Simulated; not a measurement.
Entries from a set of simulations; values are calculated unless marked as measured.

```cif
data_nio
_symmetry_space_group_name_H-M 'Fm-3m'
_symmetry_Int_Tables_number 225
_cell_length_a 4.1187
_cell_length_b 4.1187
_cell_length_c 4.1187
_cell_angle_alpha 90.000
_cell_angle_beta 90.000
_cell_angle_gamma 90.000
_cell_volume 69.87
loop_
_atom_site_label
_atom_site_type_symbol
_atom_site_symmetry_multiplicity
_atom_site_Wyckoff_symbol
_atom_site_fract_x
_atom_site_fract_y
_atom_site_fract_z
_atom_site_occupancy
Ni1 Ni 4 a 0.00000 0.00000 0.00000 1
O1 O 4 b 0.50000 0.00000 0.00000 1
_calc_subject 'The energy per atom of NiO (Fm-3m)'
_calc_method 'plane-wave PAW DFT, PBEsol; relaxation of a reference phase for chemical potentials; PAW set soft_1'
_calc_program 'unnamed code'
_calc_settings 'cutoff 420 eV, 11×11×11 k-mesh, smearing width 0.01 eV, PAW set soft 1, starting moments 1.5 0 μB'
_calc_cost '1 run, 12 s in all on 4 threads of Arm Neoverse V1, shared host (the runs of this entry)'
_calc_notes 'In doubt: warnings of the run leave room for a lower electronic state, so energies may not be the lowest and differences between runs may mislead. The run is spin-polarised, with a total moment of 1.30 μB a cell (absolute 1.30). The program’s warnings: minimisation begun.'
_calc_formation_energy_from_ni_fcc_and_o_o2_molecule '-0.508 eV/atom'
_calc_volume_per_atom_start_and_end '9.17 and 8.73 Å³'
_calc_cell_vectors_at_the_end_lengths '2.912, 2.912, 2.912 Å'
_calc_total_moment_per_atom '0.65 μB'
```

[Logs are printed without paths, hosts, clocks, repeated set-up lines and the standing remarks that a program may print on its own settings, such as how far it seeks lower states.]

[Hosts, paths, dates, database ids (printed as entryN), source tags and the programs' standing remarks are cut or masked in the printed files.]
